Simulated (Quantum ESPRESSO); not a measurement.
Records of electronic-structure calculations.

```cif
data_ag
_symmetry_space_group_name_H-M 'Fm-3m'
_symmetry_Int_Tables_number 225
_cell_length_a 4.0012
_cell_length_b 4.0012
_cell_length_c 4.0012
_cell_angle_alpha 90.000
_cell_angle_beta 90.000
_cell_angle_gamma 90.000
_cell_volume 64.06
loop_
_atom_site_label
_atom_site_type_symbol
_atom_site_symmetry_multiplicity
_atom_site_Wyckoff_symbol
_atom_site_fract_x
_atom_site_fract_y
_atom_site_fract_z
_atom_site_occupancy
Ag1 Ag 4 a 0.00000 0.00000 0.00000 1
_calc_subject 'Ag (Silver): phonons by linear response'
_calc_method 'DFT LDA, scalar-relativistic, plane waves, JTH PAW pseudopotentials'
_calc_program 'Quantum ESPRESSO 7.5'
_calc_settings_of_one_run 'cutoff 40 Ry, 16×16×16 k-mesh, Marzari-Vanderbilt occupations, smearing width 0.02 Ry, response threshold 1.00e-18, 4×4×4 q-mesh'
_calc_notes 'In a metal the frequencies hang on the k mesh and the smearing, most of all near Kohn anomalies.'
_calc_space_group_after_relaxation 'Fm-3m'
_calc_volume_per_atom '16.0 Å³'
_calc_q_mesh '4×4×4'
_calc_lowest_mode_on_the_q_mesh_acoustic_ones_at_the_zone_centre_apart '56.5 cm⁻¹'
_calc_zero_point_energy_per_atom '22.6 meV'
_calc_heat_capacity_at_300_k '24.2 J/(mol atoms K)'
_calc_vibrational_entropy_at_300_k '40.3 J/(mol atoms K)'
_calc_imaginary_modes_on_the_q_mesh 'none'
```

Wall times in the study that this comes from, which may hold more runs than are used here (LDA, Ag, 1 atom, cutoff 40 Ry), on shared hosts:

| program | run | k-mesh | q-mesh | hardware | runs | wall time |
| --- | --- | --- | --- | --- | --- | --- |
| Quantum ESPRESSO's pw.x | SCF | 8×8×8 | – | 4 MPI ranks of Intel Xeon at 2.70GHz | 1 | 2.7 s |
| Quantum ESPRESSO's pw.x | SCF | 16×16×16 | – | 4 MPI ranks of Intel Xeon at 2.70GHz | 1 | 7.1 s |
| Quantum ESPRESSO's ph.x | phonons by linear response | 16×16×16 | 4×4×4 | 4 MPI ranks of Intel Xeon at 2.70GHz | 1 | 14 min |
| Quantum ESPRESSO's q2r.x | real-space force constants | 16×16×16 | 4×4×4 | 1 thread of Intel Xeon at 2.70GHz | 1 | 0.7 s |
| Quantum ESPRESSO's matdyn.x | phonon dispersion | 16×16×16 | 4×4×4 | 1 thread of Intel Xeon at 2.70GHz | 2 | 0.62 to 0.64 s each |
| Quantum ESPRESSO's matdyn.x | phonon density of states | 16×16×16 | 4×4×4 | 1 thread of Intel Xeon at 2.70GHz | 1 | 4.8 s |

Each time is that of one step. Some steps read the files of earlier runs, which need not all be listed here.

[Host names and launcher messages were left out of these logs when they were recorded.]

[Logs are printed without paths, hosts, clocks, repeated set-up lines and the standing remarks that a program may print on its own settings, such as how far it seeks lower states.]

[Hosts, paths, dates, database ids (printed as entryN), source tags and the programs' standing remarks are cut or masked in the printed files.]
